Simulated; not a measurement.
**Gaps and forces of glassy CaAl2Si2O8 (156 atoms) up the ladder of functionals**

Aim: see how levels and forces of glassy CaAl2Si2O8 (156 atoms) change from semilocal to hybrid functionals, and at what cost.

Program: an electronic-structure code. Level of theory: Kohn-Sham DFT, PBE, PAW (set soft_2), plane waves. Results are calculated unless marked as measured.

**Experiments to compare with.** A Ca0.25Al0.5Si0.5O2 glass plate was measured by high-energy x-ray diffraction at 20 K and the Si-O distance was fitted in the PDF (“Polyhedral units and network connectivity in calcium aluminosilicate glasses from high-energy x-ray diffraction”, 2000, arxiv:cond-mat/0007490): nearest Si–O distance 1.6 Å; number of O about Si 3.85; nearest Al–O distance 1.75 Å; number of O about Al 4; nearest Ca–O distance 2.36 Å (by high-energy XRD, Gaussian fit to PDF); number of O about Ca 5.2 (by high-energy XRD, Gaussian fit to PDF).

### Step 1. Set-up

The cell holds 156 atoms: 24 Al, 12 Ca, 96 O and 24 Si. Cell: a = 12.697 Å, b = 12.697 Å, c = 12.697 Å, α = 90.0°, β = 90.0°, γ = 90.0°. 156 atoms (24 Al, 12 Ca, 96 O, 24 Si) placed at random at 2.71 g/cm³, melted at 4500 K for 20 ps at fixed volume with the Morse and Coulomb pair potential with partial charges (Pedone, Malavasi, Menziani, Cormack and Segre, J. Phys. Chem. B 110, 11780 (2006)). Quenched from 4500 K to 300 K at 20 K/ps and fixed volume, held 5 ps. The starting density is a measured one.

Limits known from the start: The quench rate of 20 K/ps is many orders above laboratory rates, so the cell is likely richer in defects and strain than a real sample. The starting topology of bonds comes from the classical model, and needn't be the one that DFT or experiment would give. Only the Γ point is sampled, in a cell whose shortest periodic width is 13 Å.

### Step 2. Plane-wave single point

The first run fixes the reference, at a cutoff of 420 eV.

Contents of input.yaml:

```yaml
crystal:
  lattice:
    - [12.6974, 0.0, 0.0]
    - [0.0, 12.6974, 0.0]
    - [0.0, 0.0, 12.6974]
  atoms:
    - { symbol: Al, position: [0.56658, 0.30029, 0.33782] }
    - { symbol: Al, position: [0.53277, 0.42314, 0.60613] }
    - { symbol: Al, position: [0.29479, 0.44491, 0.50195] }
    - { symbol: Al, position: [0.64393, 0.75861, 0.45391] }
    - { symbol: Al, position: [0.40032, 0.09481, 0.91213] }
    - { symbol: Al, position: [0.52069, 0.45532, 0.18928] }
    - { symbol: Al, position: [0.94647, 0.02836, 0.01197] }
    - { symbol: Al, position: [0.36113, 0.63412, 0.23166] }
    - { symbol: Al, position: [0.86659, 0.52799, 0.28721] }
    - { symbol: Al, position: [0.51829, 0.54137, 0.42022] }
    - { symbol: Al, position: [0.29847, 0.29778, 0.05561] }
    - { symbol: Al, position: [0.28475, 0.7871, 0.56] }
    - { symbol: Al, position: [0.72964, 0.13894, 0.97939] }
    - { symbol: Al, position: [0.02284, 0.9352, 0.37118] }
    - { symbol: Al, position: [0.76051, 0.89301, 0.01958] }
    - { symbol: Al, position: [0.806, 0.02039, 0.80943] }
    - { symbol: Al, position: [0.26535, 0.42095, 0.77013] }
    - { symbol: Al, position: [0.32884, 0.76506, 0.98311] }
    - { symbol: Al, position: [0.09729, 0.56529, 0.21111] }
    - { symbol: Al, position: [0.80941, 0.84304, 0.26873] }
    - { symbol: Al, position: [0.61629, 0.92101, 0.6709] }
    - { symbol: Al, position: [0.41672, 0.82093, 0.39974] }
    - { symbol: Al, position: [0.5501, 0.80766, 0.87866] }
    - { symbol: Al, position: [0.56637, 0.01407, 0.07736] }
    - { symbol: Ca, position: [0.92488, 0.69572, 0.4396] }
    - { symbol: Ca, position: [0.81994, 0.78392, 0.79286] }
    - { symbol: Ca, position: [0.10298, 0.1555, 0.1587] }
    - { symbol: Ca, position: [0.56986, 0.99663, 0.30865] }
    - { symbol: Ca, position: [0.9412, 0.69953, 0.07852] }
    - { symbol: Ca, position: [0.51721, 0.70167, 0.63833] }
    - { symbol: Ca, position: [0.40441, 0.96756, 0.68078] }
    - { symbol: Ca, position: [0.9605, 0.21374, 0.45514] }
    [... 118 atom lines left out ...]
    - { symbol: Si, position: [0.78144, 0.44347, 0.51202] }
    - { symbol: Si, position: [0.26747, 0.0176, 0.41341] }
    - { symbol: Si, position: [0.10195, 0.26846, 0.90021] }
    - { symbol: Si, position: [0.26148, 0.666, 0.77392] }
    - { symbol: Si, position: [0.5464, 0.54537, 0.84228] }
    - { symbol: Si, position: [0.69668, 0.22843, 0.78303] }
kpoints:
  mp_grid: { grid: [1, 1, 1] }
hamiltonian:
  xc: pbe
scf:
  occupations: { method: fixed }
output:
  forces: true
  stress: true
  populations: true
  dos:
    method: { smearing: { sigma: 0.08 } }
    de: 0.1
    projected: { site_lists: { Al: [Al], Ca: [Ca], O: [O], Si: [Si] } }
  eigenvalues: true
  write_density: true
  write_potential: true
  volumetric_format: npy
```

Run with:

```bash
> dft run input.yaml --threads 6 --pin off --max-ram 102400MiB --backend cuda --events-out ev --progress --plain --runs-dir out
```

Numbers of over 12 decimals in the logs are rounded to 6 here.

The program printed:

```text
Engine: dft, x86_64-unknown-linux-gnu
Pseudopotentials: kind: paw
Pseudopotential: Al, paw, valence charge 3, recommended cutoff 420 eV (normal), Al.paw
Pseudopotential: Ca, paw, valence charge 10, recommended cutoff 420 eV (normal), Ca.paw
Pseudopotential: O, paw, valence charge 6, recommended cutoff 420 eV (normal), O.paw
Pseudopotential: Si, paw, valence charge 4, recommended cutoff 420 eV (normal), Si.paw
[... 5 lines on functional and potentials left out ...]
device memory: the entry about to start is reckoned to put 5.8 GiB on a device that reports 64.4 GiB free
GPU FFT provider: cuFFT
GPU libraries: cuBLAS 13.8.2, cuFFT 12.4.0, cuSOLVER 12.3.4
Crystal: 156 atoms, lattice volume = 2047.125 Å³
Basis set: ecut = 420 eV, 40099 PW (Γ), exchange–correlation on 180×180×180 points (8 copies of the dense FFT grid, shifted against one another)
Bands: 588, of which v1, the nominal top of the filled ones, is band 432 counted from 1 (431 counted from 0)
Symmetry: 1 space group operations
Space group: P1 (ITA 1), of the structure as read, at distance tolerance 1.3e-4 Å
k-points: 1
[... 9 lines on functional and potentials left out ...]
Initial density: superposition of atomic densities (neutral atoms: chi_scale 0, normalization atom), corrected by the library's trained network
Initial wavefunctions: pseudopotential atomic-orbital guess
GPU buffer pool allocated for 729000 grid points (all kernels)
GPU transforms: local potential and band sums: pruned to the plane-wave sphere, on 90×90×90
Functional: x = pbe(κ = 0.804, μ = 0.219515), c = pbe(β = 0.066725)
SCF iter   1: F=—  HF=-104628.011793 eV  |F-HF|=—  |Δ(HF+E_count)|=         —  Δρ=2.18e-3  dr2=1.20e-1  ethr=1.77e-3  ⟨swp⟩=6.0  Hψ=2104  notcnv=0  defer=154
preconditioner: auto → Resta (q_TF=auto, 2.363 Å⁻¹)  ε∞=3.3  [insulator: Δε(μ)=3.482 eV  Ē_g=15.779 eV  n_scr=460 (ndim 8)  ℏωp=23.8 eV  f_vac=0.100  ε∞_Penn≈3.3]
SCF iter   2: F=—  HF=-104628.035784 eV  |F-HF|=—  |Δ(HF+E_count)|=   2.40e-2  Δρ=1.15e-3  dr2=2.82e-2  ethr=1.39e-5  ⟨swp⟩=3.0  Hψ=1091  notcnv=0  defer=154
SCF iter   3: F=—  HF=-104628.041166 eV  |F-HF|=—  |Δ(HF+E_count)|=   5.38e-3  Δρ=4.97e-4  dr2=7.91e-3  ethr=3.26e-6  ⟨swp⟩=2.0  Hψ=740  notcnv=0  defer=154
SCF iter   4: F=—  HF=-104628.040477 eV  |F-HF|=—  |Δ(HF+E_count)|=   6.89e-4  Δρ=1.80e-4  dr2=7.02e-4  ethr=9.15e-7  ⟨swp⟩=2.0  Hψ=740  notcnv=0  defer=154
SCF iter   5: F=—  HF=-104628.040564 eV  |F-HF|=—  |Δ(HF+E_count)|=   8.61e-5  Δρ=9.26e-5  dr2=1.77e-4  ethr=8.12e-8  ⟨swp⟩=2.0  Hψ=730  notcnv=0  defer=154
SCF iter   6: F=—  HF=-104628.040588 eV  |F-HF|=—  |Δ(HF+E_count)|=   2.43e-5  Δρ=5.05e-5  dr2=4.76e-5  ethr=2.05e-8  ⟨swp⟩=3.0  Hψ=792  notcnv=0  defer=154
SCF iter   7: F=—  HF=-104628.041746 eV  |F-HF|=—  |Δ(HF+E_count)|=   1.16e-3  Δρ=1.38e-5  dr2=3.86e-6  ethr=5.51e-9  ⟨swp⟩=2.0  Hψ=1014  notcnv=0  defer=154
SCF iter   8: F=—  HF=-104628.041749 eV  |F-HF|=—  |Δ(HF+E_count)|=   2.39e-6  Δρ=9.09e-6  dr2=1.53e-6  ethr=4.47e-10  ⟨swp⟩=2.0  Hψ=848  notcnv=0  defer=154
SCF iter   9: F=-104628.041749 eV  HF=-104628.041749 eV  |F-HF|=3.47e-8  |Δ(HF+E_count)|=   2.45e-7  Δρ=2.02e-6  dr2=8.59e-8  ethr=1.16e-11  ⟨swp⟩=22.0  Hψ=6264  notcnv=0
SCF 1 converged in 9 iterations: F = -104628.041749 eV  dr2 = 8.59e-8
  greatest PAW one-centre occupation: 0.995 electrons in one spin orbital (limit 2), on the Ca atom at site 30 (counted from 0), in its partial waves of l = 0
SCF converged after 9 iterations
Free energy (F): -104628.041749 eV
Harris-Foulkes:  -104628.041749 eV  (|F-HF|=3.47e-8)
Internal energy: -104628.041749 eV  (E = F + TS)
E sigma→0 (E₀):  -104628.041749 eV
Fermi energy:    4.389236 eV
--- Per-component energies (eV) ---
  E_band       = -4064.758568
  E_kinetic    = 22163.698425
  E_local      = -55697.762904  (includes V_loc(G=0)·N_el)
  E_nonlocal   = 6200.910981
  E_hartree    = 20381.856553
  E_xc         = -11113.262913
  E_vxc        = -13046.508585  (∫ρ·V_xc dr)
  E_paw        = -49086.760878  (= ΣΔE_a)
  E_vpaw       = -4449.049579  (= ΣTr[D̂ρ^β])
  E_aug_tail   = 0.244125  (compensation charges beyond the density's cutoff)
  E_ewald      = -37476.965138
  E_smearing   = -0.000000  (= −TS)
  E_closure    = 0.000000  (closes the sum)
  Σ components = -104628.041749   (vs F -104628.041749, Δ=0.00e0)
--- Forces (eV/Å), atoms counted from 1 ---
  atom   1  Al     0.39198178     0.13702745     0.25371740
  atom   2  Al    -0.45505252     0.18666804     1.36817758
  atom   3  Al     0.88978372     0.11444052    -0.41788576
  atom   4  Al    -0.56142587     0.39681541    -0.24845063
  atom   5  Al    -0.84084729    -0.11000175     1.13588010
  atom   6  Al    -0.51281187     0.10287217    -0.15060497
  atom   7  Al    -0.24838640     0.25364181    -0.53116934
  atom   8  Al    -1.50748557     0.82630044    -0.07940597
  atom   9  Al    -2.72705278    -2.16424380     0.14547054
  atom  10  Al    -1.75174404     0.26135919    -0.94183152
  atom  11  Al    -0.29573435    -3.58889305     0.44929198
  atom  12  Al    -2.86822590    -2.30520168     0.58982821
  atom  13  Al     1.11157761    -0.78493053     1.34187147
  atom  14  Al     1.31965840     0.53496209     1.25819837
[...]
atom 155  Si    -1.32044127     0.93363097     1.25380051
  atom 156  Si     0.88820809     0.98430779    -1.55724070
  max |Σ_I F_I| component: 2.16e-4 eV/Å
--- Stress (GPa, compression-positive) ---
        4.460375       0.032598       0.620460
        0.032609       6.810633       0.032826
        0.620461       0.032836       2.186724
  P = ⅓ Tr σ = 4.4859 GPa (44.859 kbar)
--- Band table (eV) ---
  k-point 0: bands = ["-35.9363", "-35.7680", "-35.4574", "-34.8469", [... 572 levels ...], "13.6710", "13.7154", "13.7333", "13.7511", "13.7752", "13.8347", "13.8811", "13.8910", "13.9111", "13.9161", "13.9831", "13.9873"]
--- Löwdin populations: 156 sites ---
  site symbol       q [e]
     0     Al      1.6837
     1     Al      1.6769
     2     Al      1.6550
[...]
155     Si      2.2242
  spilling = 0.012169 (of n_electrons = 864.000000)
```

Wall time 4.3 s (1 × NVIDIA H100 80GB HBM3 with 6 threads of AMD EPYC 7R13 (Zen 3), shared host); peak memory 1.3 GiB; 7.3 s of CPU time.

In the SCF lines HF is the Harris–Foulkes energy and dr2 the Hartree energy of the density residual, in eV; the loop may stop once dr2 is under the threshold and the program's other checks hold. Hψ counts applications of the Hamiltonian.

That memory is the host's; the program planned up to 5.8 GiB on the GPU.

Read from the output:

```
free energy                                      : -104628.0417 eV
free energy per atom                             : -670.6926 eV/atom
SCF cycles                                       : 9
pressure                                         : 4.486 GPa
r.m.s. force component                           : 1.256 eV/Å
longest force                                    : 5.076 eV/Å
Fermi energy                                     : 4.389 eV
gap (highest filled to lowest empty level) : 3.441 eV
spilling of the projection                       : 0.01217
```

The r.m.s. force component of 1.3 eV/Å and the pressure of 4.5 GPa set the scale for the differences below.

### Step 3. Functional HSE06

HSE06 mixes in a quarter of exact exchange at short range, which counters self-interaction, at a higher cost.

This step: Kohn-Sham DFT, HSE06, PAW (set soft_2), plane waves.

Changes to input.yaml since step 2:

```diff
@@ -10,3 +10,3 @@
 hamiltonian:
-  xc: pbe
+  xc: hse06
 scf:
@@ -22,4 +22 @@
   eigenvalues: true
-  write_density: true
-  write_potential: true
-  volumetric_format: npy
```

The program printed:

```text
Warning: output.stress: scf.convergence.dr2_threshold = 1e-7 eV (the SCF's general default) is looser than the 1.6e-9 eV advised for a printed stress (1e-10 eV for each atom of the cell: 156, of which 16 are counted). What an SCF threshold leaves in a stress goes as its square root, and in the free energy as the threshold itself, and one threshold admits the most on a small cell: [...]
Warning: output.stress: scf.exx.energy_threshold = 1e-6 eV is looser than the 1.6e-7 eV advised for a stress under a hybrid functional (1e-8 eV for each atom of the cell: 156, of which 16 are counted). Every SCF of the exchange loop can meet its threshold on dr2 while the loop round them stops early: [...]
[...]
davidson cushion auto → on  (no smearing: the cushion is to keep the highest requested band from converging to the state above it; pin scf.eigensolver.cushion to override)
[...]
GPU FFT provider: cuFFT
GPU libraries: cuBLAS 13.8.2, cuFFT 12.4.0, cuSOLVER 12.3.4
Crystal: 156 atoms, lattice volume = 2047.125 Å³
Basis set: ecut = 420 eV, 40099 PW (Γ), exchange–correlation on 180×180×180 points (8 copies of the dense FFT grid, shifted against one another)
Bands: 588, of which v1, the nominal top of the filled ones, is band 432 counted from 1 (431 counted from 0)
Symmetry: 1 space group operations
[...]
k-points: 1
[...]
GPU buffer pool allocated for 729000 grid points (all kernels)
[...]
SCF iter   1: F=—  HF=-104627.943600 eV  |F-HF|=—  |Δ(HF+E_count)|=         —  Δρ=2.17e-3  dr2=1.21e-1  ethr=1.77e-3  ⟨swp⟩=10.0  Hψ=4389  notcnv=0  reapply=1
[...]
iter 5 solved again at ethr=1.34e-8 eV; its pass at ethr=1.54e-7 eV (dr2=1.16e-4 eV) is discarded
SCF iter   5: F=-104627.963141 eV  HF=-104627.963096 eV  |F-HF|=4.46e-5  |Δ(HF+E_count)|=   5.00e-4  Δρ=9.42e-5  dr2=1.16e-4  ethr=1.34e-8  ⟨swp⟩=3.0  Hψ=2865  notcnv=0
SCF 1 stopped early in 5 iterations: F = -104627.963141 eV  dr2 = 1.16e-4
[...]
GPU FFT provider: cuFFT
GPU libraries: cuBLAS 13.8.2, cuFFT 12.4.0, cuSOLVER 12.3.4
[...]
GPU buffer pool allocated for 729000 grid points (all kernels)
[...]
Exchange kernel: α = 0.2500, screened, ω = 0.2079 Å⁻¹, Wigner–Seitz truncation, v(0) = 995.6260 eV·Å³, q-mesh 1×1×1, nearest image of the exchange supercell L = 12.70 Å, pair-density grid 64×64×64, without the augmentation charges, whose exchange is taken in its separable form (sized by the pseudopotential files, [...]
Frozen-core exchange: fock
SCF iter   1: F=—  HF=-104650.671954 eV  |F-HF|=—  |Δ(HF+E_count)|=         —  Δρ=6.97e-3  dr2=1.04e0  ethr=1.34e-7  ⟨swp⟩=12.0  Hψ=4724  notcnv=0  reapply=1
[...]
SCF iter   6: F=—  HF=-104650.579058 eV  |F-HF|=—  |Δ(HF+E_count)|=   9.50e-4  Δρ=2.24e-4  dr2=1.07e-3  ethr=1.34e-7  ⟨swp⟩=4.0  Hψ=1923  notcnv=0
SCF iter   7: F=-104650.578771 eV  HF=-104650.578785 eV  |F-HF|=1.42e-5  |Δ(HF+E_count)|=   2.73e-4  Δρ=3.54e-5  dr2=2.46e-5  ethr=1.11e-7  ⟨swp⟩=4.0  Hψ=1402  notcnv=0
SCF 2 stopped early in 7 iterations: F = -104650.578771 eV  dr2 = 2.46e-5
  Residual-converged pass: ⟨swp⟩=4.0  Hψ=1838  notcnv=0  max |occ|·‖R‖ = 4.6e-6 eV (tolerance 6.7e-6 eV)  dr2=2.38e-5  dr2_onsite=1.38e-6  max |Δocc| = 0.0e0
[...]
hybrid outer 1: dexx = +3.220e-1 eV, tail = 3.43e-4 eV
GPU FFT provider: cuFFT
GPU libraries: cuBLAS 13.8.2, cuFFT 12.4.0, cuSOLVER 12.3.4
GPU buffer pool allocated for 729000 grid points (all kernels)
[...]
Frozen-core exchange: fock
SCF iter   1: F=—  HF=-104650.574754 eV  |F-HF|=—  |Δ(HF+E_count)|=         —  Δρ=3.14e-5  dr2=1.23e-5  ethr=1.99e-7  ⟨swp⟩=7.0  Hψ=1655  notcnv=0
[...]
SCF iter   5: F=-104650.574758 eV  HF=-104650.574758 eV  |F-HF|=2.10e-9  |Δ(HF+E_count)|=   8.44e-9  Δρ=6.09e-7  dr2=7.65e-9  ethr=1.17e-11 (applied; sched 2.23e-12)  ⟨swp⟩=3.0  Hψ=1331  notcnv=0
SCF 3 converged in 5 iterations: F = -104650.574758 eV  dr2 = 7.65e-9
[...]
hybrid outer 2: dexx = +4.536e-6 eV, tail = 6.55e-8 eV, Δε = 2.49e-3 eV (about 3.60e-5 eV left of the loop's levels), ΔF = 4.31e-3 eV/Å (tail 2.98e-4)
hybrid SCF converged: 2 outer / 12 inner (+5 warm-up), last move |dexx| = 4.54e-6 eV, tail = 6.55e-8 eV
Stability not checked: this state was not tested for a lower state beside it, because the functional holds exact exchange (a hybrid, or Hartree-Fock), whose exchange loop this test does not read (fock_operator; see scf.lower_state_search)
Free energy (F): -104650.574758 eV
Frozen-core exchange: fock
[...]
Internal energy: -104650.574758 eV  (E = F + TS)
E sigma→0 (E₀):  -104650.574758 eV
Fermi energy:    3.232543 eV
[...]
Σ components = -104650.574758   (vs F -104650.574758, Δ=0.00e0)
--- Forces (eV/Å), atoms counted from 1 ---
  atom   1  Al     0.43686766     0.20695679     0.18441165
  atom   2  Al    -0.56366860     0.26308111     1.32689226
  atom   3  Al     0.87229912     0.36226222    -0.31435477
  atom   4  Al    -0.66610127     0.41039307    -0.25427228
[...]
atom 156  Si     0.85021005     1.00146083    -1.52707193
  max |Σ_I F_I| component: 2.47e-4 eV/Å
--- Stress (GPa, compression-positive) ---
       -0.158636       0.055953       0.633323
        0.055964       2.491436       0.185505
        0.633325       0.185513      -2.325898
  P = ⅓ Tr σ = 0.0023 GPa (0.023 kbar)
--- Band table (eV) ---
[...]
--- Löwdin populations: 156 sites ---
  site symbol       q [e]
     0     Al      1.6243
     1     Al      1.6185
     2     Al      1.5918
[...]
155     Si      2.1590
  spilling = 0.011953 (of n_electrons = 864.000000)
```

Elapsed: 83 s, on 1 × NVIDIA H100 80GB HBM3 with 6 threads; peak memory 6.9 GiB; 6.2 min of CPU time.

That memory is the host's; the program planned up to 7 GiB on the GPU.

The program notes that the exchange threshold is loose for the stress and the SCF threshold is loose for the stress.

Forces differ from the reference by 157 meV/Å r.m.s., 12 % of their size; the pressure by -4.5 GPa and the gap by +1.6 eV. It took 83 s and 17 cycles; the reference's time can't be set against it, since the two runs asked for unlike analyses.

The run gave:

```yaml
free_energy: -104650.5748 eV
free_energy_per_atom: -670.8370 eV/atom
scf_cycles: 17
pressure: 0.002301 GPa
r_m_s_force_component: 1.202 eV/Å
longest_force: 4.98 eV/Å
fermi_energy: 3.233 eV
spacing_of_highest_filled_and_lowest_empty_level: 4.999 eV
spilling_of_the_projection: 0.01195
```

Length of the force by element and coordination:

| element | coordination | atoms | mean length of the force (eV/Å) | spread | least | most |
| --- | --- | --- | --- | --- | --- | --- |
| Al | all | 24 | 1.92 | 0.975 | 0.499 | 3.67 |
| Ca | all | 12 | 0.772 | 0.403 | 0.266 | 1.81 |
| Ca | 5 | 5 | 0.904 | 0.489 | 0.396 | 1.81 |
| Ca | 6 | 3 | 0.452 | 0.138 | 0.266 | 0.595 |
| Ca | 7 | 4 | 0.846 | 0.263 | 0.497 | 1.18 |
| O | all | 96 | 1.71 | 0.959 | 0.0821 | 4.44 |
| O | 2 | 35 | 1.67 | 1.11 | 0.370 | 4.44 |
| O | 3 | 51 | 1.79 | 0.834 | 0.444 | 3.58 |
| O | 4 | 10 | 1.45 | 0.947 | 0.0821 | 3.54 |
| Si | all | 24 | 2.57 | 1.06 | 0.813 | 4.98 |

Löwdin charges by element and coordination (they lack the spilled electrons, 0.066 e an atom on average):

| element | coordination | atoms | mean charge (e) | spread | least | most |
| --- | --- | --- | --- | --- | --- | --- |
| Al | all | 24 | 1.37 | 0.0484 | 1.21 | 1.45 |
| Ca | all | 12 | 1.82 | 0.0188 | 1.79 | 1.85 |
| Ca | 5 | 5 | 1.82 | 0.0175 | 1.79 | 1.85 |
| Ca | 6 | 3 | 1.80 | 0.0144 | 1.79 | 1.82 |
| Ca | 7 | 4 | 1.82 | 0.0187 | 1.80 | 1.85 |
| O | all | 96 | -0.908 | 0.0778 | -1.15 | -0.793 |
| O | 2 | 35 | -0.860 | 0.0428 | -0.979 | -0.793 |
| O | 3 | 51 | -0.926 | 0.0802 | -1.15 | -0.801 |
| O | 4 | 10 | -0.988 | 0.0508 | -1.06 | -0.890 |
| Si | all | 24 | 1.78 | 0.037 | 1.69 | 1.84 |

States in the cell by windows of 1 eV, zero at the Fermi level; the larger projections on atomic orbitals stand beside the total:

| from (eV) | to (eV) | total | O p |
| --- | --- | --- | --- |
| -14 | -11 | 0.0 | 0.0 |
| -11 | -10 | 2.1 | 1.4 |
| -10 | -9 | 12.4 | 8.5 |
| -9 | -8 | 13.9 | 9.8 |
| -8 | -7 | 24.0 | 17.8 |
| -7 | -6 | 46.3 | 35.8 |
| -6 | -5 | 53.5 | 42.5 |
| -5 | -4 | 75.5 | 63.4 |
| -4 | -3 | 92.6 | 82.8 |
| -3 | -2 | 108.9 | 101.8 |
| -2 | -1 | 98.3 | 93.6 |
| -1 | 0 | 47.2 | 45.2 |
| 0 | 1 | 1.2 | 1.2 |
| 1 | 4 | 0.0 | 0.0 |
| 4 | 5 | 0.9 | 0.0 |

The curve was stored every 0.100 eV, coarse against its broadening of 0.08 eV, so these counts are rough.

With fixed occupations the program's Fermi level is the highest filled level; weight inside the gap is the broadening of levels at its edges.

Between -26 and -14 eV lie 264 more states.

The levels nearest the highest filled one (over half full), pooled over k-points and spins:

| level less the highest filled one (eV) | occupation |
| --- | --- |
| -0.389 | 2 |
| -0.265 | 2 |
| -0.182 | 2 |
| -0.145 | 2 |
| -0.0896 | 2 |
| 0 | 2 |
| 5.00 | 0 |
| 5.68 | 0 |
| 6.04 | 0 |
| 6.31 | 0 |
| 6.37 | 0 |
| 6.59 | 0 |

(Part 1 of 3 ends here.)

[Logs are printed without paths, hosts, clocks, repeated set-up lines and the standing remarks that a program may print on its own settings, such as how far it seeks lower states.]

[Hosts, paths, dates, database ids (printed as entryN), source tags and the programs' standing remarks are cut or masked in the printed files.]
